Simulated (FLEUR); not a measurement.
# FeAgO2: which magnetic order is lowest, part 2 of 2

A self-consistent run ends on one state, which hangs on the start. Several orders of FeAgO2 are started in FLEUR and their energies compared.

FLEUR MaX-R8.1; PBEsol with U = 5.4 eV, J = 0.9 eV on Fe d; all-electron FLAPW, Dirac cores, scalar-relativistic bands.

So far. Step 2 (Order 1, typed as ferro ++): After 26 cycles the largest moment stands at 4.26 μB.

The database entry behind the starting cell has ideal inner coordinates that were not refined, so it need not match the best structure at ambient conditions.

## (3) Start 2: antiferro +-

Another pattern of signs weighs the neighbour shells otherwise.

Input file inp.xml:

```
<?xml version="1.0" encoding="UTF-8" standalone="no"?>
<fleurInput fleurInputVersion="0.39">
   <comment>
      FeAgO2
   </comment>
   <calculationSetup>
      <cutoffs Kmax="4.4" Gmax="13.2" GmaxXC="13.2" numbands="0"/>
      <scfLoop itmax="130" minDistance="0.0001" maxIterBroyd="15" imix="Anderson" alpha="0.05" precondParam="0.0" spinf="2.0" sdNocoIR="T"/>
      <coreElectrons ctail="T" frcor="F" kcrel="0" coretail_lmax="0"/>
      <xcFunctional name="PBEs" relativisticCorrections="F"/>
      <magnetism jspins="2"/>
      <soc l_soc="F" theta="0.0" phi="0.0" spav="F"/>
      <expertModes spex="0" secvar="F"/>
      <geometryOptimization l_f="F" forcealpha="1.0" forcemix="BFGS" epsdisp="0.00001" epsforce="0.00001"/>
      <ldaU l_linMix="F" mixParam="0.05" spinf="1.0"/>
   </calculationSetup>
   <cell>
      <bzIntegration valenceElectrons="90.0" mode="hist" fermiSmearingEnergy="0.00183747">
         <kPointListSelection listName="default-1"/>
         <xi:include xmlns:xi="http://www.w3.org/2001/XInclude" href="kpts.xml"> </xi:include>
      </bzIntegration>
      <xi:include xmlns:xi="http://www.w3.org/2001/XInclude" href="sym.xml"> </xi:include>
      <bulkLattice scale="1.0">
         <bravaisMatrix>
            <row-1>    5.7428776926594001     0.0000000000000000     0.0000000000000000</row-1>
            <row-2>   -2.8714388463297000     4.9734779726682845     0.0000000000000000</row-2>
            <row-3>    0.0000000000000000     0.0000000000000000    23.4231553144169986</row-3>
         </bravaisMatrix>
      </bulkLattice>
   </cell>
   <atomSpecies>
      <species name="Iron (Fe) 4.001" element="Fe" atomicNumber="26">
         <mtSphere radius="2.4" gridPoints="793" logIncrement="0.015"/>
         <atomicCutoffs lmax="10" lnonsphr="8"/>
         <electronConfig flipSpins="F">
            <coreConfig>(1s1/2) (2s1/2) (2p1/2) (2p3/2)</coreConfig>
            <valenceConfig>(3s1/2) (3p1/2) (3p3/2) (4s1/2) (3d3/2) (3d5/2)</valenceConfig>
            <stateOccupation state="(3d3/2)" spinUp="2.0" spinDown="0.4"/>
            <stateOccupation state="(3d5/2)" spinUp="3.0" spinDown="0.6"/>
         </electronConfig>
         <energyParameters s="4" p="4" d="3" f="4"/>
         <ldaU l="2" U="5.4" J="0.9" l_amf="F"/>
         <lo type="SCLO" l="0" n="3" eDeriv="0"/>
         <lo type="SCLO" l="1" n="3" eDeriv="0"/>
      </species>
      <species name="Iron (Fe) -4.001" element="Fe" atomicNumber="26">
         <mtSphere radius="2.4" gridPoints="793" logIncrement="0.015"/>
         <atomicCutoffs lmax="10" lnonsphr="8"/>
         <electronConfig flipSpins="F">
            <coreConfig>(1s1/2) (2s1/2) (2p1/2) (2p3/2)</coreConfig>
            <valenceConfig>(3s1/2) (3p1/2) (3p3/2) (4s1/2) (3d3/2) (3d5/2)</valenceConfig>
            <stateOccupation state="(3d3/2)" spinUp="0.4" spinDown="2.0"/>
            <stateOccupation state="(3d5/2)" spinUp="0.6" spinDown="3.0"/>
         </electronConfig>
         <energyParameters s="4" p="4" d="3" f="4"/>
         <ldaU l="2" U="5.4" J="0.9" l_amf="F"/>
         <lo type="SCLO" l="0" n="3" eDeriv="0"/>
         <lo type="SCLO" l="1" n="3" eDeriv="0"/>
      </species>
      <species name="Silver (Ag)" element="Ag" atomicNumber="47">
         <mtSphere radius="2.45" gridPoints="811" logIncrement="0.016"/>
         <atomicCutoffs lmax="10" lnonsphr="8"/>
         <electronConfig flipSpins="F">
            <coreConfig>(1s1/2) (2s1/2) (2p1/2) (2p3/2) (3s1/2) (3p1/2) (3p3/2) (4s1/2) (3d3/2) (3d5/2)</coreConfig>
            <valenceConfig>(4p1/2) (4p3/2) (5s1/2) (4d3/2) (4d5/2)</valenceConfig>
            <stateOccupation state="(5s1/2)" spinUp="0.500000" spinDown="0.500000"/>
         </electronConfig>
         <energyParameters s="5" p="5" d="4" f="4"/>
         <lo type="SCLO" l="1" n="4" eDeriv="0"/>
      </species>
      <species name="Oxygen (O)" element="O" atomicNumber="8">
         <mtSphere radius="1.35" gridPoints="447" logIncrement="0.023"/>
         <atomicCutoffs lmax="6" lnonsphr="4"/>
         <electronConfig flipSpins="F">
            <coreConfig>(1s1/2)</coreConfig>
            <valenceConfig>(2s1/2) (2p1/2) (2p3/2)</valenceConfig>
            <stateOccupation state="(2p1/2)" spinUp="0.666667" spinDown="0.666667"/>
            <stateOccupation state="(2p3/2)" spinUp="1.333333" spinDown="1.333333"/>
         </electronConfig>
         <energyParameters s="2" p="2" d="3" f="4"/>
      </species>
   </atomSpecies>
   <atomGroups>
      <atomGroup species="Iron (Fe) 4.001">
         <relPos label="                   1">.0000000000 .0000000000 .0000000000</relPos>
         <force calculate="T" relaxXYZ="TTT"/>
      </atomGroup>
      <atomGroup species="Iron (Fe) -4.001">
         <relPos label="                   2">.0000000000 .0000000000 1.000/2.000</relPos>
         <force calculate="T" relaxXYZ="TTT"/>
      </atomGroup>
      <atomGroup species="Silver (Ag)">
         <relPos label="                   3">1.000/3.000 -1.000/3.000 1.000/4.000</relPos>
         <relPos label="                   4">-1.000/3.000 1.000/3.000 -1.000/4.000</relPos>
         <force calculate="T" relaxXYZ="TTT"/>
      </atomGroup>
      <atomGroup species="Oxygen (O)">
         <relPos label="                   5">1.000/3.000 -1.000/3.000 .0833000000</relPos>
         <relPos label="                   8">-1.000/3.000 1.000/3.000 -.0833000000</relPos>
         <force calculate="T" relaxXYZ="TTT"/>
      </atomGroup>
      <atomGroup species="Oxygen (O)">
         <relPos label="                   6">-1.000/3.000 1.000/3.000 -.4167000000</relPos>
         <relPos label="                   7">1.000/3.000 -1.000/3.000 .4167000000</relPos>
         <force calculate="T" relaxXYZ="TTT"/>
      </atomGroup>
   </atomGroups>
   <output dos="F" band="F" slice="F">
      <bandDOS minEnergy="-.5*Htr" maxEnergy="0.5*Htr" sigma="0.015" storeEVData="T"/>
      <plotting iplot="0" polar="F">
         <plot TwoD="T" vec1="  1.0  0.0  0.0" vec2="  0.0  1.0  0.0" vec3="  0.0  0.0  1.0" zero="  0.0  0.0  0.0" file="plot"/>
      </plotting>
      <moessbauerParams electricFieldGradient="F" isomerShift="F" coreHyperfine="F" valenceHyperfine="F"/>
   </output>
</fleurInput>
```

Input file crystal.txt:

```
FeAgO2
&input film=F cartesian=F /
3.03900000000  0.00000000000  0.00000000000
-1.51950000000  2.63185120210  0.00000000000
0.00000000000  0.00000000000  12.39500000000
1.8897261246
1.0 1.0 1.0

8
26 0.00000000000  0.00000000000  0.00000000000 : 4.001
26 0.00000000000  0.00000000000  0.50000000000 : -4.001
47 0.33333333333  0.66666666667  0.25000000000
47 0.66666666667  0.33333333333  0.75000000000
8 0.33333333333  0.66666666667  0.08330000000
8 0.66666666667  0.33333333333  0.58330000000
8 0.33333333333  0.66666666667  0.41670000000
8 0.66666666667  0.33333333333  0.91670000000

&kpt div1=8 div2=8 div3=2 gamma=T /
```

Started as:

```console
$ OMP_NUM_THREADS=1 inpgen -f crystal.txt > inpgen.log  # inp.xml is then edited as shown
$ OMP_NUM_THREADS=1 mpirun -n 4 fleur_MPI > fleur.log
```

The program printed:

```text
[banner, memory and clock lines left out]
Welcome to FLEUR        (www.flapw.de)
      MaX-Release 8.1          (www.max-centre.eu)

 ========== k-point set info ==========
 Selected k-point list: default-1
 k-point list type: mesh
 8 x 8 x 2
 Number of k points: 20

 ------------Calculation Setup---------------------------
 Number of PE/node        :            4
 Number of OMP-threads    :            1
 k-points in parallel     :            4
 pe's per k-point         :            1
 No of k-point loops      :            5
 Eigenvalue solver        :       lapack
 Number of basis functions:         1024
 Approximate size of matrices (H+S) per k-point:         0.016 GB
 no density matrix found ... skipping LDA+U
 Reset of history
 Iteration:     1   Distance:      30.05060958 me/bohr^3
 Iteration:     2   Distance:      23.55065325 me/bohr^3
 Iteration:     3   Distance:      19.63990868 me/bohr^3
 Iteration:     4   Distance:      15.40940881 me/bohr^3
 Iteration:     5   Distance:      11.32573322 me/bohr^3
 Iteration:     6   Distance:       8.20599528 me/bohr^3
 Iteration:     7   Distance:       5.09170135 me/bohr^3
 Iteration:     8   Distance:       2.36272818 me/bohr^3
 Iteration:     9   Distance:       2.25650710 me/bohr^3
 Iteration:    10   Distance:       1.19042599 me/bohr^3
 Iteration:    11   Distance:       0.39384914 me/bohr^3
 Iteration:    12   Distance:       0.30289843 me/bohr^3
 Iteration:    13   Distance:       0.11456199 me/bohr^3
 Iteration:    14   Distance:       0.12210116 me/bohr^3
 Iteration:    15   Distance:       0.07294633 me/bohr^3
 Iteration:    16   Distance:       0.07106036 me/bohr^3
 Iteration:    17   Distance:       0.06329284 me/bohr^3
 Iteration:    18   Distance:       0.03726441 me/bohr^3
 Iteration:    19   Distance:       0.00884443 me/bohr^3
 Iteration:    20   Distance:       0.00944692 me/bohr^3
 Iteration:    21   Distance:       0.00510444 me/bohr^3
 Iteration:    22   Distance:       0.00203464 me/bohr^3
 Iteration:    23   Distance:       0.00113217 me/bohr^3
 Iteration:    24   Distance:       0.00050698 me/bohr^3
 Iteration:    25   Distance:       0.00020500 me/bohr^3
 Iteration:    26   Distance:       0.00003145 me/bohr^3

 ********************************************************************
 Run finished successfully
 Stop message:
   all done
 ********************************************************************

--- out.xml (last complete iteration) ---
<iteration numberForCurrentRun="   26" overallNumber="   26">
         [... left out ...]
         <bandgap value="1.3211443756" units="eV"/>
         <sumValenceSingleParticleEnergies value="-51.9941808058" units="Htr"/>
         <FermiEnergy value="0.2492817372" units="Htr"/>
         <valenceDensity>
            <mtCharges spin="1">
               <mtCharge atomType="1" total="9.5387623" s="1.1998323" p="3.2641296" d="4.9870455" f="0.0611485"/>
               <mtCharge atomType="2" total="5.2789367" s="1.1725610" p="3.2391705" d="0.7862350" f="0.0578745"/>
               <mtCharge atomType="3" total="7.8197750" s="0.1723216" p="3.1037713" d="4.5124641" f="0.0220723"/>
               <mtCharge atomType="4" total="2.2576638" s="0.6766574" p="1.5771873" d="0.0033060" f="0.0004333"/>
               <mtCharge atomType="5" total="2.0223714" s="0.6588546" p="1.3610280" d="0.0022304" f="0.0002172"/>
            </mtCharges>
            <mtCharges spin="2">
               <mtCharge atomType="1" total="5.2789367" s="1.1725610" p="3.2391705" d="0.7862350" f="0.0578745"/>
               <mtCharge atomType="2" total="9.5387623" s="1.1998323" p="3.2641296" d="4.9870455" f="0.0611485"/>
               <mtCharge atomType="3" total="7.8197750" s="0.1723216" p="3.1037713" d="4.5124641" f="0.0220723"/>
               <mtCharge atomType="4" total="2.0223714" s="0.6588546" p="1.3610280" d="0.0022304" f="0.0002172"/>
               <mtCharge atomType="5" total="2.2576638" s="0.6766574" p="1.5771873" d="0.0033060" f="0.0004333"/>
            </mtCharges>
            <spinDependentCharge spin="1" total="45.0000000" interstitial="5.9826804" mtSpheres="39.0173196"/>
            <spinDependentCharge spin="2" total="45.0000000" interstitial="5.9826804" mtSpheres="39.0173196"/>
            <totalCharge value="90.0000000000"/>
         </valenceDensity>
         [... left out ...]
         <magneticMomentsInMTSpheres units="muBohr">
            <globalMagMoment atomType="1" vec="0.00000   0.00000   4.25983"/>
            <localMagMoment atomType="1" vec="0.00000   0.00000   4.25983"/>
            <globalMagMoment atomType="2" vec="0.00000   0.00000  -4.25983"/>
            <localMagMoment atomType="2" vec="0.00000   0.00000  -4.25983"/>
            <globalMagMoment atomType="3" vec="0.00000   0.00000   0.00000"/>
            <localMagMoment atomType="3" vec="0.00000   0.00000   0.00000"/>
            <globalMagMoment atomType="4" vec="0.00000   0.00000   0.23529"/>
            <localMagMoment atomType="4" vec="0.00000   0.00000   0.23529"/>
            <globalMagMoment atomType="5" vec="0.00000   0.00000  -0.23529"/>
            <localMagMoment atomType="5" vec="0.00000   0.00000  -0.23529"/>
         </magneticMomentsInMTSpheres>
         [... left out ...]
         <totalEnergy value="   -13472.6936477475" units="Htr">
            <sumOfEigenvalues value="    -7986.8874542346">
               <coreElectrons value="-7934.8932734288"/>
               <valenceElectrons value="-51.9941808058"/>
            </sumOfEigenvalues>
            <densityCoulombPotentialIntegral value="-21411.8518103206"/>
            <densityEffectivePotentialIntegral value="-21984.5851019707"/>
            <chargeDenXCDenIntegral value="-436.4726273317"/>
            <FockExchangeEnergyValence value="0.0000000000"/>
            <FockExchangeEnergyCore value="0.0000000000"/>
         [... left out ...]
            <dftUCorrection value="-0.8556595688"/>
            <tkbTimesEntropy value="0.0000000000"/>
            <freeEnergy value="-13472.6936477475"/>
            <extrapolationTo0K value="-13472.6936477475"/>
         </totalEnergy>
         [... left out ...]
         <ldaUDensityMatrixConvergence>
            <distance spin="1" distance="0.000003"/>
            <distance spin="2" distance="0.000003"/>
         </ldaUDensityMatrixConvergence>
         <densityConvergence units="me/bohr^3">
            <chargeDensity spin="1" distance="0.0000203077"/>
            <chargeDensity spin="2" distance="0.0000203082"/>
            <overallChargeDensity distance="0.0000314463"/>
            <spinDensity distance="0.0000257056"/>
         </densityConvergence>
      </iteration>
```

Wall time 3 min (4 MPI ranks of Arm Neoverse V1, shared host); peak memory 0.54 GiB; 12 min of CPU time.

Spin moment in the muffin-tin sphere by atom:

```csv
atom,spin moment in the muffin-tin sphere (μB)
Fe1,4.26
Fe2,-4.26
Ag3,0.00
Ag4,0.00
O5,0.24
O6,-0.24
O7,-0.24
O8,0.24
```

Numbers from this step:

```
free energy                                                       : -366610.6706 eV
program's band gap on this mesh (in a metal only a level spacing) : 1.321 eV
magnetization                                                     : 0 μB
final state                                                       : antiferromagnetic
```

It lies 8.07 meV a seeded atom under the first start, and its largest moment is 4.26 μB against 4.26 μB.

## (4) The states side by side

Free energies are divided by the number of seeded atoms.

Orders:

| start | final state | typed order kept | energy over the lowest (meV a seeded atom) | largest sphere moment (μB) | net moment (μB a primitive cell) | mesh matched | CPU time (s) |
| --- | --- | --- | --- | --- | --- | --- | --- |
| ferro ++ | ferromagnetic | yes | 8.065 | 4.264 | 10 | yes | 671.1 |
| antiferro +- | antiferromagnetic | yes | 0 | 4.26 | 0 | yes | 720.5 |

## (5) Summary of results

```
lowest state found       : antiferromagnetic (typed antiferro +-)
largest site spin moment : 4.26 μB
next finished state      : ferromagnetic, 8.07 meV a seeded atom higher
```

The lowest state found is antiferromagnetic, reached from the start antiferro +-, with moments up to 4.26 μB. The next finished state costs 8.1 meV a seeded atom. Only 2 starts were tried; other patterns of signs, canted and longer-period orders were not.

[Logs and program files are shortened in this print: banners, set-up blocks, solver, clock and traceback lines can be left out without a mark of their own.]

[Logs are printed without paths, hosts, clocks, repeated set-up lines and the standing remarks that a program may print on its own settings, such as how far it seeks lower states.]

[Hosts, paths, dates, database ids (printed as entryN), source tags and the programs' standing remarks are cut or masked in the printed files.]

[Where a cell is said to come from a database of computed structures, the database is the Materials Project.]
